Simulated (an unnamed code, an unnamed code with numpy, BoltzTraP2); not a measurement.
# Band extrema and thermoelectric coefficients of CdWO4, part 2 of 3

Aim: where do the bands of CdWO4 have their extrema, how heavy are electrons and holes, and what Seebeck coefficient follows?

unnamed code; DFT LDA, scalar-relativistic, plane waves, PAW.

So far. Step 4 (Bands over the whole zone): The path shows an indirect gap of 2.93 eV (valence top at Z, conduction bottom between Z and D). The least direct gap is 2.97 eV. Step 7 (Curvature at the band edges): The refined gap is 2.853 eV, 54 meV under the value on the ground-state mesh, which misses an extremum. Spin–orbit coupling is left out, and with these heavy atoms it can move the edges and change the masses.

### 8. Transport from the interpolated bands (continued)

Rigid bands, constant relaxation time; rows that the mesh does not resolve are left out. Transport, by row, the first 40 of 48 rows:

```
T (K)  doping (cm^-3, + holes)  mu - E_VBM (eV)  S x (uV/K)  S y (uV/K)  S z (uV/K)  sigma/tau x (1/(Ω m s))  sigma/tau y (1/(Ω m s))  sigma/tau z (1/(Ω m s))  kappa_e/tau x (W/(m K s))  kappa_e/tau y (W/(m K s))  kappa_e/tau z (W/(m K s))  S² sigma/tau x (W/(m K² s))  S² sigma/tau y (W/(m K² s))  S² sigma/tau z (W/(m K² s))  R_H, B along z (cm³/C)  Lorenz number (1e-8 V²/K²)  conductivity mass (m_e)  minority/majority carriers  mean S with tau ~ 1/DOS (uV/K)
  300                 -1.00e21            2.979       -62.3       -80.5       -73.5                  1.73e19                  1.32e19                  1.87e19                    1.05e14                    8.69e13                    1.22e14                      6.71e10                      8.59e10                      1.01e11                -0.00595                        2.12                     1.72                    2.50e-51                           -42.6
  300                 -3.00e20            2.902      -137.5      -155.8      -142.9                  6.11e18                  3.98e18                  6.20e18                    3.32e13                    2.39e13                    3.61e13                      1.16e11                      9.66e10                      1.27e11                 -0.0203                        1.91                     1.56                    1.60e-49                          -105.6
  300                 -1.00e20            2.858      -220.3      -239.5      -224.6                  2.14e18                  1.30e18                  2.14e18                    1.11e13                    7.60e12                    1.18e13                      1.04e11                      7.48e10                      1.08e11                 -0.0613                        1.82                     1.52                    2.60e-48                          -180.7
  300                 -3.00e19            2.822      -319.1      -338.8      -323.1                  6.52e17                  3.87e17                  6.51e17                    3.30e12                    2.23e12                    3.49e12                      6.64e10                      4.44e10                      6.80e10                  -0.204                        1.78                      1.5                    3.60e-47                          -276.2
  300                 -1.00e19            2.792      -412.3      -432.2      -416.2                  2.18e17                  1.29e17                  2.18e17                    1.10e12                    7.40e11                    1.16e12                      3.71e10                      2.40e10                      3.77e10                  -0.613                        1.77                      1.5                    3.50e-46                          -368.3
  300                 -3.00e18             2.76      -515.5      -535.5      -519.4                  6.56e16                  3.85e16                  6.54e16                    3.29e11                    2.21e11                    3.48e11                      1.74e10                      1.10e10                      1.77e10                   -2.05                        1.77                      1.5                    3.90e-45                          -471.2
  300                 -1.00e18            2.732        -610        -630      -613.9                  2.19e16                  1.28e16                  2.18e16                    1.10e11                    7.37e10                    1.16e11                       8.14e9                       5.09e9                       8.22e9                   -6.14                        1.76                      1.5                    3.60e-44                          -565.6
  300                 -1.00e17            2.672      -808.4      -828.3      -812.2                  2.19e15                  1.28e15                  2.18e15                    1.10e10                     7.37e9                    1.16e10                       1.43e9                       8.81e8                       1.44e9                   -61.4                        1.76                     1.49                    3.60e-42                          -763.9
  300                  1.00e17           0.2046       910.9       930.2       910.4                  2.31e15                  7.12e14                  1.75e15                    1.02e10                     3.61e9                     8.06e9                       1.92e9                       6.17e8                       1.45e9                    45.9                        1.53                     1.77                    3.60e-42                           819.6
  300                  1.00e18            0.145       712.6       731.8         712                  2.31e16                  7.12e15                  1.75e16                    1.02e11                    3.61e10                    8.06e10                      1.17e10                       3.82e9                       8.86e9                    4.59                        1.53                     1.77                    3.60e-44                           621.3
  300                  3.00e18           0.1166         618       637.2       617.4                  6.94e16                  2.14e16                  5.24e16                    3.07e11                    1.08e11                    2.42e11                      2.65e10                       8.68e9                      2.00e10                    1.53                        1.53                     1.77                    4.00e-45                           526.8
  300                  1.00e19           0.0853       514.5       533.6       513.9                  2.31e17                  7.12e16                  1.74e17                    1.02e12                    3.61e11                    8.04e11                      6.10e10                      2.03e10                      4.60e10                   0.458                        1.53                     1.78                    3.50e-46                           423.7
  300                  3.00e19           0.0566       420.5       439.5         420                  6.87e17                  2.13e17                  5.19e17                    3.05e12                    1.08e12                    2.40e12                      1.22e11                      4.12e10                      9.15e10                   0.152                        1.53                     1.79                    3.90e-47                           330.9
  300                  1.00e20           0.0241         319       337.4       318.6                  2.24e18                  7.05e17                  1.69e18                    9.96e12                    3.59e12                    7.86e12                      2.28e11                      8.02e10                      1.72e11                   0.045                        1.54                     1.82                    3.30e-48                           233.3
  300                  3.00e20          -0.0078       229.6       247.1       229.8                  6.37e18                  2.07e18                  4.79e18                    2.86e13                    1.07e13                    2.26e13                      3.36e11                      1.26e11                      2.53e11                  0.0144                        1.56                     1.92                    3.20e-49                           154.1
  300                  1.00e21            -0.05       137.9       155.7       140.6                  1.84e19                  6.37e18                  1.38e19                    8.67e13                    3.50e13                    6.92e13                      3.50e11                      1.54e11                      2.72e11                 0.00377                        1.65                      2.2                    1.90e-50                            88.9
  600                 -1.00e21            2.958      -114.9      -138.9      -135.6                  1.48e19                  1.24e19                  1.71e19                    1.45e14                    1.30e14                    1.98e14                      1.95e11                      2.38e11                      3.15e11                -0.00592                        1.78                     1.91                    1.50e-25                           -79.7
  600                 -3.00e20            2.863      -205.7        -231      -222.1                  5.13e18                  3.83e18                  5.58e18                    4.56e13                    3.92e13                    5.97e13                      2.17e11                      2.04e11                      2.75e11                 -0.0201                        1.66                     1.74                    3.20e-24                          -169.1
  600                 -1.00e20            2.796      -296.3        -322      -311.3                  1.78e18                  1.28e18                  1.91e18                    1.53e13                    1.30e13                    1.98e13                      1.56e11                      1.33e11                      1.85e11                 -0.0606                        1.61                      1.7                    3.50e-23                          -257.9
  600                 -3.00e19            2.731      -398.6      -424.4      -413.1                  5.42e17                  3.84e17                  5.77e17                    4.60e12                    3.88e12                    5.93e12                      8.62e10                      6.92e10                      9.85e10                  -0.202                         1.6                     1.69                    4.10e-22                          -359.3
  600                 -1.00e19            2.673      -492.8      -518.7      -507.2                  1.82e17                  1.28e17                  1.93e17                    1.54e12                    1.29e12                    1.98e12                      4.41e10                      3.45e10                      4.96e10                  -0.606                        1.59                     1.68                    3.80e-21                          -453.3
  600                 -3.00e18             2.61      -596.4      -622.3      -610.8                  5.45e16                  3.84e16                  5.79e16                    4.61e11                    3.87e11                    5.93e11                      1.94e10                      1.49e10                      2.16e10                   -2.02                        1.59                     1.68                    4.30e-20                          -556.8
  600                 -1.00e18            2.553        -691        -717      -705.4                  1.82e16                  1.28e16                  1.93e16                    1.54e11                    1.29e11                    1.98e11                       8.68e9                       6.59e9                       9.61e9                   -6.06                        1.59                     1.68                    3.80e-19                          -651.4
  600                 -1.00e17            2.434      -889.5      -915.4      -903.8                  1.82e15                  1.28e15                  1.93e15                    1.54e10                    1.29e10                    1.98e10                       1.44e9                       1.07e9                       1.58e9                   -60.6                        1.59                     1.68                    3.80e-17                          -849.8
  600                  1.00e17           0.4799       989.1        1016       992.7                  1.54e15                  5.86e14                  1.18e15                    1.09e10                     5.29e9                     8.62e9                       1.51e9                       6.06e8                       1.17e9                    33.7                        1.25                     2.55                    3.80e-17                           941.1
  600                  1.00e18           0.3608       790.6       818.1       794.3                  1.54e16                  5.86e15                  1.18e16                    1.09e11                    5.29e10                    8.62e10                       9.64e9                       3.92e9                       7.46e9                    3.37                        1.25                     2.55                    3.80e-19                           742.7
  600                  3.00e18            0.304         696       723.5       699.6                  4.63e16                  1.76e16                  3.55e16                    3.28e11                    1.59e11                    2.59e11                      2.24e10                       9.20e9                      1.74e10                    1.12                        1.25                     2.55                    4.30e-20                           648.1
  600                  1.00e19           0.2416       592.3       619.8       595.9                  1.54e17                  5.86e16                  1.18e17                    1.09e12                    5.29e11                    8.62e11                      5.41e10                      2.25e10                      4.20e10                   0.336                        1.25                     2.56                    3.80e-21                           544.5
  600                  3.00e19           0.1846       497.7       525.2       501.4                  4.61e17                  1.76e17                  3.54e17                    3.28e12                    1.59e12                    2.58e12                      1.14e11                      4.84e10                      8.89e10                   0.112                        1.25                     2.56                    4.20e-22                           450.3
  600                  1.00e20           0.1215       394.4       421.9       398.1                  1.52e18                  5.83e17                  1.17e18                    1.09e13                    5.29e12                    8.58e12                      2.37e11                      1.04e11                      1.85e11                   0.033                        1.26                     2.58                    3.80e-23                           348.2
  600                  3.00e20           0.0622       300.8       328.4       304.6                  4.47e18                  1.73e18                  3.44e18                    3.24e13                    1.58e13                    2.55e13                      4.04e11                      1.87e11                      3.19e11                  0.0106                        1.27                     2.63                    4.00e-24                           257.9
  600                  1.00e21          -0.0085       200.3       228.6       204.6                  1.39e19                  5.60e18                  1.07e19                    1.05e14                    5.26e13                    8.22e13                      5.56e11                      2.92e11                      4.48e11                 0.00278                        1.33                      2.8                    3.00e-25                           167.2
  900                 -1.00e21            2.921      -154.1        -174      -181.5                  1.22e19                  1.08e19                  1.53e19                    1.52e14                    1.32e14                    2.34e14                      2.90e11                      3.28e11                      5.04e11                -0.00609                         1.5                      2.2                    9.40e-17                          -115.3
  900                 -3.00e20            2.804      -250.1      -272.7        -275                  4.15e18                  3.42e18                  4.91e18                    4.79e13                    4.15e13                    7.23e13                      2.60e11                      2.55e11                      3.71e11                 -0.0205                        1.44                     2.03                    1.40e-15                          -211.2
  900                 -1.00e20            2.711      -342.5      -365.8      -366.4                  1.44e18                  1.16e18                  1.67e18                    1.62e13                    1.40e13                    2.43e13                      1.68e11                      1.55e11                      2.25e11                 -0.0618                        1.42                     1.98                    1.40e-14                          -303.2
  900                 -3.00e19            2.615      -445.5      -468.9      -469.1                  4.36e17                  3.48e17                  5.05e17                    4.87e12                    4.21e12                    7.29e12                      8.65e10                      7.66e10                      1.11e11                  -0.206                        1.41                     1.97                    1.60e-13                            -406
  900                 -1.00e19            2.529      -539.9      -563.4      -563.4                  1.46e17                  1.16e17                  1.69e17                    1.63e12                    1.40e12                    2.43e12                      4.25e10                      3.69e10                      5.36e10                  -0.618                        1.41                     1.96                    1.50e-12                          -500.4
  900                 -3.00e18            2.436      -643.6      -667.1        -667                  4.38e16                  3.49e16                  5.07e16                    4.88e11                    4.21e11                    7.30e11                      1.81e10                      1.55e10                      2.25e10                   -2.06                        1.41                     1.96                    1.60e-11                            -604
  900                 -1.00e18             2.35      -738.2      -761.8      -761.7                  1.46e16                  1.16e16                  1.69e16                    1.63e11                    1.40e11                    2.43e11                       7.96e9                       6.75e9                       9.80e9                   -6.19                        1.41                     1.96                    1.50e-10                          -698.6
  900                 -1.00e17            2.172      -936.6      -960.2      -960.1                  1.46e15                  1.16e15                  1.69e15                    1.63e10                    1.40e10                    2.43e10                       1.28e9                       1.07e9                       1.56e9                   -61.9                        1.41                     1.96                     1.50e-8                          -897.1
```

Mean of the diagonal. Table of Seebeck coefficient by p-type doping:

```
p-type doping (cm^-3)  300 K (μV/K)  600 K (μV/K)  900 K (μV/K)
               1.0e17           917           999          1038
               1.0e18           719           801           839
               3.0e18           624           706           745
               1.0e19           521           603           641
               3.0e19           427           508           546
               1.0e20           325           405           443
               3.0e20           236           311           348
               1.0e21           145           211           246
```

The density of states has structure finer than the step of the table below, so its rows give means over 0.1 eV, whole bins alone (the curve runs from -1.5 to 4.34 eV). Peaks (eV: height): -1.06: 13.7, -0.94: 14.8, -0.72: 14.7, -0.50: 13.1, 3.26: 7.49, 3.86: 11.1, 4.06: 10.8.

Table of density of states by energy, zero at the valence-band maximum; means over each step:

energy (eV), density of states (states/eV/cell) and a bar:
```
     -1.4        9.7 #####################
     -1.3        9.8 #####################
     -1.2       10.9 #######################
     -1.1       12.1 ##########################
     -1.0       12.5 ##########################
     -0.9       12.6 ###########################
     -0.8       12.7 ###########################
     -0.7       14.2 ##############################
     -0.6       11.1 ########################
     -0.5       12.1 #########################
     -0.4       10.5 ######################
     -0.3        8.9 ###################
     -0.2        7.4 ################
     -0.1        6.6 ##############
      0.0        0.8 ##
      0.1        0.0 
      0.2        0.0 
      0.3        0.0 
      0.4        0.0 
      0.5        0.0 
      0.6        0.0 
      0.7        0.0 
      0.8        0.0 
      0.9        0.0 
      1.0        0.0 
      1.1        0.0 
      1.2        0.0 
      1.3        0.0 
      1.4        0.0 
      1.5        0.0 
      1.6        0.0 
      1.7        0.0 
      1.8        0.0 
      1.9        0.0 
      2.0        0.0 
      2.1        0.0 
      2.2        0.0 
      2.3        0.0 
      2.4        0.0 
      2.5        0.0 
      2.6        0.0 
      2.7        0.0 
      2.8        0.0 
      2.9        0.9 ##
      3.0        1.9 ####
      3.1        3.3 #######
      3.2        6.0 #############
      3.3        5.5 ############
      3.4        4.2 #########
      3.5        4.2 #########
      3.6        5.1 ###########
      3.7        7.5 ################
      3.8       10.1 #####################
      3.9       10.4 ######################
      4.0        9.3 ####################
      4.1        9.9 #####################
      4.2        6.7 ##############
```

Settings: bands on 8×8×8 points, 984 star functions (5 a point), sums on 48×40×42; no shift of the gap.

The thermal density-of-states mass of electrons, 2.7 mₑ, differs from 2.4 mₑ from the curvature and the valley count: higher valleys or non-parabolic bands add states within kT.

[end of part 2 of 3]

Simulated data, not a measurement (program: the unnamed code with numpy).

[Launcher and loader lines and one remark on files are left out of these logs.]

[Logs are printed without paths, hosts, clocks, repeated set-up lines and the standing remarks that a program may print on its own settings, such as how far it seeks lower states.]

[Hosts, paths, dates, database ids (printed as entryN), source tags and the programs' standing remarks are cut or masked in the printed files.]
